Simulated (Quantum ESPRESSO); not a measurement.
# Bilayer BN: surface electronic structure, part 3 of 6

How far below the vacuum do the levels of bilayer BN lie, and where along the normal do they sit?

Quantum ESPRESSO 7.5; DFT, PBEsol, plane waves, ultrasoft GBRV pseudopotentials, scalar-relativistic.

So far. Step 2 (The crystal that the slab is cut from: self-consistent …): At this level the gap is 4.19 eV on the k-mesh of the self-consistent run, which can miss the band edges.

The database entry behind the starting cell differs from later determinations by our own check (about 0.3 % short, minor phase), so it need not match the best structure at ambient conditions.

## 4. Projected DOS and spectra

projwfc.x splits the states by atom and shell, which the spectra need, since each shell has its own cross section.

projwfc.in reads:

```
&projwfc
  prefix = 'pes'
  outdir = './tmp'
  filpdos = 'pes'
  ngauss = 0
  degauss = 0.00735
  DeltaE = 0.05
  Emin = -24.19
  Emax = 17.81
/
```

Command:

```sh
> OMP_NUM_THREADS=1 mpirun -n 4 projwfc.x -nk 4 -in projwfc.in > projwfc.out
```

Log:

```text
[banner, memory and clock lines left out]
Program PROJWFC v.7.5 starts

          URL

     ./tmp/pes.save/

     IMPORTANT: XC functional enforced from input :
     Exchange-correlation= PBESOL
                           (   1   4  10   8   0   0   0)
     Any further DFT definition will be discarded
     Please, verify this is what you really want

     G-vector sticks info

     Gaussian broadening (read from input): ngauss,degauss=   0    0.007350

     Calling projwave ....

  Problem Sizes
  natomwfc =           16
  nbnd     =           20
  nkstot   =          148
  npwx     =         1048
  nkb      =           32

     Atomic states used for projection
     (read from pseudopotential files):

     state #   1: atom   1 (N  ), wfc  1 (l=0 m= 1)
     state #   2: atom   1 (N  ), wfc  2 (l=1 m= 1)
     state #   3: atom   1 (N  ), wfc  2 (l=1 m= 2)
     state #   4: atom   1 (N  ), wfc  2 (l=1 m= 3)
     state #   5: atom   2 (N  ), wfc  1 (l=0 m= 1)
     state #   6: atom   2 (N  ), wfc  2 (l=1 m= 1)
     state #   7: atom   2 (N  ), wfc  2 (l=1 m= 2)
     state #   8: atom   2 (N  ), wfc  2 (l=1 m= 3)
     state #   9: atom   3 (B  ), wfc  1 (l=0 m= 1)
     state #  10: atom   3 (B  ), wfc  2 (l=1 m= 1)
     state #  11: atom   3 (B  ), wfc  2 (l=1 m= 2)
     state #  12: atom   3 (B  ), wfc  2 (l=1 m= 3)
     state #  13: atom   4 (B  ), wfc  1 (l=0 m= 1)
     state #  14: atom   4 (B  ), wfc  2 (l=1 m= 1)
     state #  15: atom   4 (B  ), wfc  2 (l=1 m= 2)
     state #  16: atom   4 (B  ), wfc  2 (l=1 m= 3)

 k =   0.0000000000  0.0000000000  0.0000000000
==== e(   1) =   -13.09375 eV ====
     psi = 0.276*[#   1]+0.276*[#   5]+0.219*[#   9]+0.219*[#  13]
    |psi|^2 = 0.991
==== e(   2) =   -12.78882 eV ====
     psi = 0.284*[#   1]+0.284*[#   5]+0.214*[#   9]+0.214*[#  13]
    |psi|^2 = 0.996
==== e(   3) =    -1.62759 eV ====
     psi = 0.244*[#   2]+0.244*[#   6]+0.243*[#  10]+0.243*[#  14]
    |psi|^2 = 0.973
==== e(   4) =     0.55598 eV ====
     psi = 0.307*[#   2]+0.307*[#   6]+0.191*[#  10]+0.191*[#  14]
    |psi|^2 = 0.996
==== e(   5) =     3.40088 eV ====
     psi = 0.195*[#   3]+0.195*[#   4]+0.195*[#   7]+0.195*[#   8]+0.054*[#  11]
          +0.054*[#  12]+0.054*[#  15]+0.054*[#  16]
    |psi|^2 = 0.996
==== e(   6) =     3.40088 eV ====
     psi = 0.195*[#   3]+0.195*[#   4]+0.195*[#   7]+0.195*[#   8]+0.054*[#  11]
          +0.054*[#  12]+0.054*[#  15]+0.054*[#  16]
    |psi|^2 = 0.996
==== e(   7) =     3.43846 eV ====
     psi = 0.196*[#   3]+0.196*[#   4]+0.196*[#   7]+0.196*[#   8]+0.053*[#  11]
          +0.053*[#  12]+0.053*[#  15]+0.053*[#  16]
    |psi|^2 = 0.996
==== e(   8) =     3.43846 eV ====
     psi = 0.196*[#   3]+0.196*[#   4]+0.196*[#   7]+0.196*[#   8]+0.053*[#  11]
          +0.053*[#  12]+0.053*[#  15]+0.053*[#  16]
    |psi|^2 = 0.996
==== e(   9) =     9.76697 eV ====
     psi = 0.189*[#   9]+0.189*[#  13]+0.111*[#   1]+0.111*[#   5]
    |psi|^2 = 0.601
==== e(  10) =    14.91838 eV ====
     psi = 0.245*[#  10]+0.245*[#  14]+0.189*[#   2]+0.189*[#   6]
    |psi|^2 = 0.867
==== e(  11) =    16.27260 eV ====
     psi = 0.188*[#  11]+0.188*[#  12]+0.188*[#  15]+0.188*[#  16]+0.049*[#   3]
          +0.049*[#   4]+0.049*[#   7]+0.049*[#   8]
    |psi|^2 = 0.947
==== e(  12) =    16.27260 eV ====
     psi = 0.188*[#  11]+0.188*[#  12]+0.188*[#  15]+0.188*[#  16]+0.049*[#   3]
          +0.049*[#   4]+0.049*[#   7]+0.049*[#   8]
    |psi|^2 = 0.947
==== e(  13) =    16.39940 eV ====
     psi = 0.188*[#  11]+0.188*[#  12]+0.188*[#  15]+0.188*[#  16]+0.050*[#   3]
          +0.050*[#   4]+0.050*[#   7]+0.050*[#   8]
    |psi|^2 = 0.951
==== e(  14) =    16.39940 eV ====
     psi = 0.188*[#  11]+0.188*[#  12]+0.188*[#  15]+0.188*[#  16]+0.050*[#   3]
          +0.050*[#   4]+0.050*[#   7]+0.050*[#   8]
    |psi|^2 = 0.951
==== e(  15) =    17.06436 eV ====
     psi = 0.280*[#   9]+0.280*[#  13]+0.207*[#   1]+0.207*[#   5]
    |psi|^2 = 0.974
==== e(  16) =    17.80448 eV ====
     psi = 0.306*[#  10]+0.306*[#  14]+0.191*[#   2]+0.191*[#   6]
    |psi|^2 = 0.993
[...]
psi = 0.108*[#   1]+0.108*[#   5]+0.089*[#   9]+0.089*[#  13]
[...]
psi = 0.067*[#   2]+0.067*[#   6]+0.012*[#  10]+0.012*[#  14]
[...]
psi = 0.003*[#   1]+0.003*[#   5]
[...]
psi = 0.002*[#   1]+0.002*[#   5]
[...]
k =   0.0000000000  0.0000000000  0.0627474620
[...]
psi = 0.276*[#   1]+0.276*[#   5]+0.218*[#   9]+0.218*[#  13]+0.002*[#  10]
          +0.002*[#  14]
[...]
psi = 0.283*[#   1]+0.283*[#   5]+0.213*[#   9]+0.213*[#  13]+0.002*[#  10]
          +0.002*[#  14]
[...]
psi = 0.247*[#   2]+0.247*[#   6]+0.239*[#  10]+0.239*[#  14]
[...]
psi = 0.300*[#   2]+0.300*[#   6]+0.195*[#  10]+0.195*[#  14]+0.001*[#   1]
          +0.001*[#   5]
[...]
psi = 0.195*[#   3]+0.195*[#   4]+0.195*[#   7]+0.195*[#   8]+0.054*[#  11]
          +0.054*[#  12]+0.054*[#  15]+0.054*[#  16]
[...]
psi = 0.195*[#   3]+0.195*[#   4]+0.195*[#   7]+0.195*[#   8]+0.054*[#  11]
          +0.054*[#  12]+0.054*[#  15]+0.054*[#  16]
[...]
psi = 0.196*[#   3]+0.196*[#   4]+0.196*[#   7]+0.196*[#   8]+0.053*[#  11]
          +0.053*[#  12]+0.053*[#  15]+0.053*[#  16]
[...]
psi = 0.196*[#   3]+0.196*[#   4]+0.196*[#   7]+0.196*[#   8]+0.053*[#  11]
          +0.053*[#  12]+0.053*[#  15]+0.053*[#  16]
[...]
psi = 0.172*[#   9]+0.172*[#  13]+0.107*[#   1]+0.107*[#   5]+0.018*[#  10]
          +0.018*[#  14]+0.008*[#   2]+0.008*[#   6]
[...]
+0.030*[#  13]+0.029*[#   1]+0.029*[#   5]
[...]
+0.049*[#   4]+0.049*[#   7]+0.049*[#   8]
[...]
+0.049*[#   4]+0.049*[#   7]+0.049*[#   8]
[...]
psi = 0.001*[#   1]+0.001*[#   5]
[...]
psi = 0.001*[#   1]+0.001*[#   5]
[...]
k =   0.0000000000  0.0000000000  0.1254949239
[...]
+0.006*[#  14]
[...]
+0.006*[#  14]
[...]
psi = 0.001*[#   1]+0.001*[#   5]
[...]
k =   0.0000000000  0.0000000000 -0.1882423859
[...]
+0.008*[#  14]
[...]
+0.008*[#  14]
[...]
psi = 0.001*[#  10]+0.001*[#  14]
[...]
psi = 0.001*[#  10]+0.001*[#  14]
[...]
+0.001*[#   3]+0.001*[#   4]+0.001*[#   7]+0.001*[#   8]
[...]
+0.003*[#   1]+0.003*[#   5]
[...]
+0.003*[#   1]+0.003*[#   5]
[...]
+0.006*[#  15]+0.006*[#  16]
[...]
+0.002*[#  15]+0.002*[#  16]
[...]
+0.001*[#   6]
[...]
+0.001*[#  13]
[...]
+0.002*[#  16]
[...]
+0.001*[#   7]+0.001*[#   8]
[...]
+0.002*[#  16]
[...]
psi = 0.001*[#  10]+0.001*[#  14]
[...]
psi = 0.001*[#   1]+0.001*[#   5]
[...]
k =   0.0000000000  0.0641500299 -0.1882423859
[...]
+0.001*[#   3]+0.001*[#   4]+0.001*[#   7]+0.001*[#   8]
[...]
+0.001*[#   3]+0.001*[#   4]+0.001*[#   7]+0.001*[#   8]
[...]
+0.001*[#   6]
[...]
psi = 0.001*[#  10]+0.001*[#  14]
[...]
psi = 0.001*[#  10]+0.001*[#  14]
[...]
k =   0.0000000000  0.1283000598  0.0000000000
[...]
k =   0.0000000000  0.1283000598  0.0627474620
[...]
+0.004*[#   7]+0.004*[#   8]+0.001*[#  10]+0.001*[#  14]
[...]
+0.004*[#   7]+0.004*[#   8]+0.001*[#  10]+0.001*[#  14]
[...]
+0.006*[#  15]+0.006*[#  16]+0.002*[#   2]+0.002*[#   6]
[...]
psi = 0.004*[#  10]+0.004*[#  14]
[...]
k =   0.0000000000  0.1283000598  0.1254949239
[...]
+0.004*[#   7]+0.004*[#   8]+0.004*[#  10]+0.004*[#  14]
[...]
+0.004*[#   7]+0.004*[#   8]+0.004*[#  10]+0.004*[#  14]
[...]
k =   0.0000000000  0.1283000598 -0.1882423859
[...]
+0.004*[#   3]+0.004*[#   4]+0.004*[#   7]+0.004*[#   8]
[...]
+0.004*[#   3]+0.004*[#   4]+0.004*[#   7]+0.004*[#   8]
[...]
k =   0.0000000000  0.1924500897  0.0000000000
[...]
k =   0.0000000000  0.1924500897  0.0627474620
[...]
+0.001*[#  11]+0.001*[#  12]+0.001*[#  15]+0.001*[#  16]
[...]
k =   0.0000000000  0.1924500897  0.1254949239
[...]
+0.008*[#   7]+0.008*[#   8]+0.002*[#  10]+0.002*[#  14]
[...]
k =   0.0000000000  0.1924500897 -0.1882423859
[...]
k =   0.0000000000  0.2566001196  0.0000000000
[...]
k =   0.0000000000  0.2566001196  0.0627474620
[...]
k =   0.0000000000  0.2566001196  0.1254949239
[...]
k =   0.0000000000  0.2566001196 -0.1882423859
[...]
+0.007*[#   8]
[...]
+0.021*[#   8]
[...]
+0.021*[#   8]
[...]
+0.064*[#   4]+0.064*[#   7]+0.064*[#   8]
[...]
+0.064*[#   4]+0.064*[#   7]+0.064*[#   8]
[...]
k =   0.0000000000  0.3207501495  0.0000000000
[...]
+0.075*[#  12]+0.075*[#  15]+0.075*[#  16]
[...]
+0.074*[#  12]+0.074*[#  15]+0.074*[#  16]
[...]
+0.068*[#   4]+0.068*[#   7]+0.068*[#   8]
[...]
+0.069*[#   4]+0.069*[#   7]+0.069*[#   8]
[...]
k =   0.0000000000  0.3207501495  0.0627474620
[...]
+0.075*[#  12]+0.075*[#  15]+0.075*[#  16]
[...]
+0.074*[#  12]+0.074*[#  15]+0.074*[#  16]
[...]
+0.004*[#   8]
[...]
+0.001*[#   6]
[...]
psi = 0.101*[#  11]+0.101*[#  12]+0.101*[#  15]+0.101*[#
[... cut ...]
   3]+0.007*[#   4]
[...]
k =   0.2222222222  0.4490502093  0.1254949239
[...]
+0.001*[#   5]
[...]
+0.001*[#   9]+0.001*[#  10]+0.001*[#  13]+0.001*[#  14]
[...]
+0.015*[#   1]+0.015*[#   5]+0.001*[#  10]+0.001*[#  14]
[...]
k =   0.2222222222  0.4490502093 -0.1882423859
[...]
+0.001*[#   5]
[...]
+0.001*[#   5]
[...]
+0.011*[#   7]+0.011*[#   8]+0.003*[#  10]+0.003*[#  14]
[...]
+0.011*[#   7]+0.011*[#   8]+0.003*[#  10]+0.003*[#  14]
[...]
+0.011*[#   1]+0.011*[#   5]+0.001*[#  10]+0.001*[#  14]
[...]
+0.011*[#   1]+0.011*[#   5]+0.001*[#  10]+0.001*[#  14]
[...]
+0.006*[#   9]+0.006*[#  13]+0.002*[#  10]+0.002*[#  14]
[...]
+0.006*[#   9]+0.006*[#  13]+0.002*[#  10]+0.002*[#  14]
[...]
k =   0.2222222222  0.5132002392  0.0000000000
[...]
psi = 0.472*[#  10]+0.472*[#  14]+0.014*[#   2]+0.014*[#   6]
[...]
psi = 0.401*[#  10]+0.401*[#  14]+0.092*[#   2]+0.092*[#   6]
[...]
psi = 0.008*[#  10]+0.008*[#  14]+0.001*[#   2]+0.001*[#   6]
[...]
psi = 0.001*[#   2]+0.001*[#   6]+0.001*[#  10]+0.001*[#  14]
[...]
+0.055*[#   5]+0.039*[#   9]+0.039*[#  13]+0.028*[#   3]+0.028*[#   4]
          +0.028*[#   7]+0.028*[#   8]
[...]
psi = 0.069*[#   9]+0.069*[#  13]+0.057*[#  11]+0.057*[#  12]+0.057*[#  15]
          +0.057*[#  16]+0.031*[#   3]+0.031*[#   4]+0.031*[#   7]+0.031*[#   8]
          +0.017*[#   1]+0.017*[#   5]
[...]
k =   0.2222222222  0.5132002392  0.0627474620
[...]
psi = 0.289*[#   1]+0.289*[#   5]+0.093*[#  11]+0.093*[#  12]+0.093*[#  15]
          +0.093*[#  16]+0.014*[#   9]+0.014*[#  13]+0.004*[#   3]+0.004*[#   4]
          +0.004*[#   7]+0.004*[#   8]
[...]
psi = 0.294*[#   1]+0.294*[#   5]+0.092*[#  11]+0.092*[#  12]+0.092*[#  15]
          +0.092*[#  16]+0.013*[#   9]+0.013*[#  13]+0.003*[#   3]+0.003*[#   4]
          +0.003*[#   7]+0.003*[#   8]
[...]
psi = 0.159*[#   3]+0.159*[#   4]+0.159*[#   7]+0.159*[#   8]+0.060*[#   9]
          +0.060*[#  13]+0.054*[#  11]+0.054*[#  12]+0.054*[#  15]+0.054*[#  16]
          +0.010*[#   1]+0.010*[#   5]
    |psi|^2 = 0.990
==== e(   4) =    -3.44190 eV ====
     psi = 0.160*[#   3]+0.160*[#   4]+0.160*[#   7]+0.160*[#   8]+0.064*[#   9]
          +0.064*[#  13]+0.052*[#  11]+0.052*[#  12]+0.052*[#  15]+0.052*[#  16]
          +0.008*[#   1]+0.008*[#   5]
    |psi|^2 = 0.993
==== e(   5) =    -1.43040 eV ====
     psi = 0.163*[#   3]+0.163*[#   4]+0.163*[#   7]+0.163*[#   8]+0.076*[#   9]
          +0.076*[#  13]+0.046*[#  11]+0.046*[#  12]+0.046*[#  15]+0.046*[#  16]
          +0.002*[#   1]+0.002*[#   5]
    |psi|^2 = 0.993
==== e(   6) =    -1.37184 eV ====
     psi = 0.162*[#   3]+0.162*[#   4]+0.162*[#   7]+0.162*[#   8]+0.071*[#   9]
          +0.071*[#  13]+0.050*[#  11]+0.050*[#  12]+0.050*[#  15]+0.050*[#  16]
          +0.003*[#   1]+0.003*[#   5]
    |psi|^2 = 0.995
==== e(   7) =     3.69793 eV ====
     psi = 0.407*[#   2]+0.407*[#   6]+0.090*[#  10]+0.090*[#  14]
    |psi|^2 = 0.994
==== e(   8) =     4.53337 eV ====
     psi = 0.476*[#   2]+0.476*[#   6]+0.019*[#  10]+0.019*[#  14]
    |psi|^2 = 0.991
==== e(   9) =     9.53169 eV ====
     psi = 0.468*[#  10]+0.468*[#  14]+0.018*[#   2]+0.018*[#   6]
    |psi|^2 = 0.974
==== e(  10) =    10.13710 eV ====
     psi = 0.404*[#  10]+0.404*[#  14]+0.086*[#   2]+0.086*[#   6]
    |psi|^2 = 0.983
==== e(  11) =    16.27501 eV ====
     psi = 0.139*[#   9]+0.139*[#  13]+0.033*[#   1]+0.033*[#   5]+0.025*[#  11]
```

It took 3.2 s on 4 MPI ranks of Intel Xeon at 2.50GHz (Skylake/Cascade Lake), shared host; 9.4 s of CPU time.

This step gave:

- zero of energy: valence-band maximum
- gap from the DOS mesh: 4.151 eV
- share of occupied states in no projected shell: 0.0043 of the occupied states in the window

The spectra weight each projected shell by its atomic cross section (Dirac–Hartree–Slater) and angular factor, for unpolarised light with the analyser at 60° from the beam. Broadening, on top of any smearing of the DOS itself: a Gaussian of 0.3 eV and a Lorentzian of 0.05 eV plus 0 times the binding energy (full widths). Curves are cut 10 eV under the photon energy, above any shell that the free atom's threshold puts out of reach, or at the lower edge of the window: 11.2 eV at 21.2 eV, 18.1 eV at 60 eV, 18.1 eV at 1486.7 eV and 18.1 eV at 9251.7 eV. Dipole terms alone, which is rough above 3 keV; no background, satellites or final-state effects.

Share of each shell in the spectrum's area (%), by photon energy:

```csv
shell,21.2 eV,60 eV,1486.7 eV,9251.7 eV
B 2p,14.6,6.9,0.5,0.1
B 2s,2.0,5.2,10.1,9.0
N 2p,83.4,73.4,12.1,2.2
N 2s,0.0,14.5,77.3,88.7
```

(Continued in part 4 of 6.)

[Logs are printed without paths, hosts, clocks, repeated set-up lines and the standing remarks that a program may print on its own settings, such as how far it seeks lower states.]

[Hosts, paths, dates, database ids (printed as entryN), source tags and the programs' standing remarks are cut or masked in the printed files.]

[Maps of the electrostatic potential energy from the unnamed code leave out the sawtooth potential of an applied field or a dipole correction, so their vacuum need not be flat; work functions include it.]
